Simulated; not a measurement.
# V_La in LiLaO2 (P2_1/c), charge +1, part 3 of 3

Aim: the structure, spin and electronic states of V_La in LiLaO2 (P2_1/c) with charge +1. The model is a cell of 64 host atoms with 1 La taken out.

Plane-wave PAW DFT, PBEsol and r2SCAN; relaxation and single points of a defect supercell at fixed charge in a uniform background.

So far: Starting point; Relaxing the atoms, PBEsol; Single point on the relaxed structure.

### Step 4. Levels and charges at this geometry, r2SCAN

Level of this step: plane-wave PAW DFT, r2SCAN; single point of a charged defect supercell on the structure relaxed with PBEsol.

r2SCAN on the same structure is run to see how far the result rests on the functional, though not on the errors that semilocal functionals share; the sampling changes too, to one point at (¼, ¼, ¼), so differences hold both changes. This run also reports how far each state near the gap is spread, and the spin density at the nuclei.

The sampling is now one point at (¼, ¼, ¼).

Input file qp1_M2.r2scan/input.yaml:

```yaml
crystal:
  checkpoint: "../qp1_M2.relax.run"
  host: checkpoint
total_charge: 1
basis:
  ecutwfc: 500
  xc_grid: 2
hamiltonian:
  xc: r2scan
kpoints:
  mp_grid: { grid: [1, 1, 1], shift: [0.25, 0.25, 0.25] }
magnetization:
  spin_polarized: true
  initial_magnetization: 2
  spin_locking: { lock_magnetization: hard }
scf:
  occupations: { method: fermi_dirac, width: 0.01 }
  max_iter: 80
output:
  forces: true
  eigenvalues: true
  charged_corrections:
    epsilon: [4.5, 4.58, 4.51]
    static_epsilon: [[20.94, 0.0, 1.74], [0.0, 19.87, 0.0], [1.74, 0.0, 23.55]]
    defect_position: [0.313469, 0.497877, 0.614032]
  eigenstates: { localisation: true }
  populations: true
  efg: {}
  band_densities: [{ bands: [v1, v1] }, { bands: [c1, c1] }]
  write_density: true
  write_potential: true
  volumetric_format: npy
checkpoint:
  write: "../qp1_M2.r2scan.run"
  compress: false
  write_wavefunctions: false
  write_every: 100000
```

Command:

```bash
dft run input.yaml --threads 4 --pin off --max-ram 14131MiB --backend cpu --events-out ev --progress --plain --runs-dir out
```

Numbers of over 12 decimals in the logs are rounded to 6 here.

Log:

```text
[...]
Warning: where an SCF of this run starts from atoms to list the orders of its open shells, La (sites 16, 17, 18, 19, 20, 21, 22, 23, 24, 25, 26, 27, 28, 29, 30, from 0) starts with 0.13 μB on its 4f shell, in the place of the 0.03 μB that the deck gives it: [...]
Warning: This run holds its total moment fixed (magnetization.spin_locking.lock_magnetization: hard) and mixes its density by anderson or broyden (scf.mixing.algorithm, typed or taken by auto). [...]
[...]
Crystal: 63 atoms, lattice volume = 819.245 Å³
Basis set: ecut = 500 eV, 20857 PW (Γ), exchange–correlation on 162×144×162 points (8 copies of the dense FFT grid, shifted against one another)
Bands: 266, of which v1, the nominal top of the filled ones, is band 202 counted from 1 (201 counted from 0)
Symmetry: 1 space group operations
[...]
k-points: 1
[...]
--- Band table (eV) ---
[...]
--- Löwdin populations: 63 sites ---
  site symbol       q [e]    m [muB]
     0     Li      2.2420    -0.0024
     1     Li      2.2359    -0.0036
[...]
6     Li      2.2228    -0.0015
[...]
32      O      6.7022     0.2369
[...]
38      O      6.7267     0.0486
    39      O      6.7081     0.0799
[...]
44      O      6.6765     0.3027
  [... 2 atoms left out ...]
    47      O      6.8283     0.1228
  [... 7 atoms left out ...]
    55      O      6.8748     0.0397
  [... 3 atoms left out ...]
    59      O      6.7247     0.2028
  [... 3 atoms left out ...]
  spilling = 0.004178 (of n_electrons = 404.000000)
--- Band densities, each state counted as filled ---
  window                                       electrons  max residual (eV)  cut levels
  bands: [v1, v1]                    1.000000 + 1.000000             9.3e-7           0
  bands: [c1, c1]                    1.000000 + 1.000000             6.5e-5           0
[key lines of the parts left out:]
SCF converged after 25 iterations
Magnetization: 2.0000 μB (203.0000 up, 201.0000 down)
Free energy (F): -115553.099835 eV
Fermi energy:    7.716180 (↑ 7.692827, ↓ 7.722484) eV
```

The job ended after 3.1 min (4 threads of Arm Neoverse V1, shared host; peak memory 3.5 GiB).

Under r2SCAN at one point at (¼, ¼, ¼) the largest force component on this structure is 0.21 eV/Å, so it isn't at rest in these settings.

Under r2SCAN at one point at (¼, ¼, ¼), the highest filled state is spin down, spread over 27 of 63 atoms, and the lowest empty one, 0.11 eV above it, is spin up, spread over 15 of 63 atoms.

The largest moments in the atoms' spheres: O45 0.26, O61 0.22, O33 0.20, O43 -0.19, O50 0.17, O60 0.17 μB.

Contact couplings A = (2/3) μ0 ge μB gN μN ρs / (2S h), for each element's most abundant magnetic isotope:

| atom | isotope | distance from the centre (Å) | contact spin density (e/Å³) | A (MHz) |
| --- | --- | --- | --- | --- |
| La29 | 139La | 3.53 | 0.472 | 22.3 |
| La21 | 139La | 3.81 | -0.298 | -14.0 |
| O45 | 17O | 2.66 | 0.269 | -12.1 |
| O61 | 17O | 4.79 | 0.249 | -11.2 |
| La31 | 139La | 4.90 | 0.210 | 9.9 |

Spin density in the ac plane at fractional y = 0.498, through the centre, with atoms of Li and La and O within 0.45 Å of it.

Ten even steps from '0' (-0.09 e/Å³) to '9' (0.24 e/Å³), each cell a mean:
```
2222222222222222222222222222222
2222222222222222222222233322222
2222222222234322222222356422222
2222222222344322222222344322222
2222222222232222222222222222222
2222222222222222222222222222222
2222222222222222222222222222222
2345322222222222222222222222222
2497322222222222222222211222222
2454222222222222222222222222222
2222222222222222222222222222222
2222222222222222222222222222222
2222222222222222222222222222222
2222222222222222222222222222222
2222222332222222222222222223432
2222236742222222222222222224532
2222234432222222222222222222222
2222222222222222222222222222222
2222222222222222222222222222222
2222222222222222224432222222222
2222222101222222249732222222222
2222222102222222245322222222222
2222222222222222222222222222222
2222222222222222222222222222222
```
Columns run along a (11.0 Å), rows up along c (11.0 Å). Atoms in or near the plane, at fractional coordinates: Li at (0.44, 0.71), La at (0.82, 0.12), La at (0.19, 0.88), La at (0.69, 0.39), O at (0.62, 0.16), O at (0.38, 0.85), O at (0.87, 0.33), O at (0.74, 0.86).

From the caveats of place-levels on the PBEsol run of this state at a 2×2×2 shifted mesh, each cut to its opening words:

- charge +1 (2 μB): it parts from the run at its places by a charge that spreads by about 4 Å along one vector (1.4 Å or more is wide), by its potential at epsilon [4.5, 4.58, [...]
- charge +1 (2 μB): a band-filling correction moves a carrier to the host's band edge, which changes its energy by -0.224 eV
- charge +1 (2 μB): its displacements don't fall off away from the defect: farther atoms stand 0.052 Å off the host's places
- charge +1 (2 μB): its moments are held at its close (magnetization.spin_locking), by a field of 0.004 eV a Bohr magneton, and its energy and levels are of the state that this [...]

### Step 5. What came out

```yaml
charge: +1
total_moment: 2.00 μB, locked in the input
energy_gained_in_the_first_finished_relaxation_of_this_state_as_set_up: 2.29 eV, from the randomly displaced start
largest_displacement_from_the_ideal_sites_pbesol: 1.04 Å
atoms_nearest_to_the_centre_pbesol: Li 1.71, O 2.61, O 2.62, O 2.66, O 2.69, O 2.69, Li 2.71 Å
states_at_the_filling_edge_pbesol_2x2x2_shifted_mesh: filled in part
largest_moment_in_an_atom_s_sphere_pbesol_2x2x2_shifted_mesh: 0.23 μB on O60
highest_filled_state_at_the_first_k_point_r2scan_one_point_at: spin down, spread over 27 of 63 atoms
lowest_empty_state_at_the_first_k_point_r2scan_one_point_at: 0.11 eV above it, spin up, spread over 15 of 63 atoms
largest_moment_in_an_atom_s_sphere_r2scan_one_point_at: 0.26 μB on O45
```

**Reading.** At charge +1 the cell relaxes by 2.29 eV from its start (a figure that depends in part on that start) in its first finished relaxation; after the last one (PBEsol) atoms stand up to 1.04 Å from the ideal sites; at the first k-point (r2SCAN, one point at (¼, ¼, ¼)) the highest filled state is spread over 27 of 63 atoms and the lowest empty one lies 0.11 eV above it. place-levels (PBEsol) holds charge +1 at 2 μB (lowest) and 0 μB (0.06 eV over the lowest), and puts (+1/0) at 0.00 eV (with band filling) above the valence top, with a gap of 3.74 eV. The energy fell by 2.288 eV from the randomly displaced start; against the sites as typed, Li7 ends farthest off, by 1.04 Å, once the mean shift is taken out. Under PBEsol at a 2×2×2 shifted mesh the largest force component on this structure is 0.10 eV/Å, so it isn't at rest in these settings. Against a neutral run at the same places, place-levels reads the difference in charge as wide (4.04 Å where it is widest against the cell, wide from 1.45 Å); the carrier so read can be that of either run. Under PBEsol at a 2×2×2 shifted mesh, some levels at the filling edge are filled in part, under a smearing of 0.01 eV. Under PBEsol at a 2×2×2 shifted mesh, the place-levels run that reads this state adds a band-filling term of -0.22 eV, which it does where it finds carriers beyond a band edge of the host. Under PBEsol the spin or a carrier reads as spread out; as far as it is, those hyperfine couplings shrink as the cell grows and aren't those of a centre alone. Under r2SCAN at one point at (¼, ¼, ¼), the place-levels run that reads this state adds a band-filling term of -0.08 eV, which it does where it finds carriers beyond a band edge of the host. Limits (PBEsol results): PBEsol makes the gap too small and tends to spread out bound carriers; spin–orbit coupling, which can matter with heavy atoms, is left out; force components of up to 0.10 eV/Å remain in a run at the final settings.

[Logs are printed without paths, hosts, clocks, repeated set-up lines and the standing remarks that a program may print on its own settings, such as how far it seeks lower states.]

[Hosts, paths, dates, database ids (printed as entryN), source tags and the programs' standing remarks are cut or masked in the printed files.]

[A defect's name tells the site on which it was built; relaxed atoms can leave that site.]

[For some hosts the program warned that the k-mesh of the response run may be too coarse for force constants and the static dielectric constant; such warnings are not shown here.]
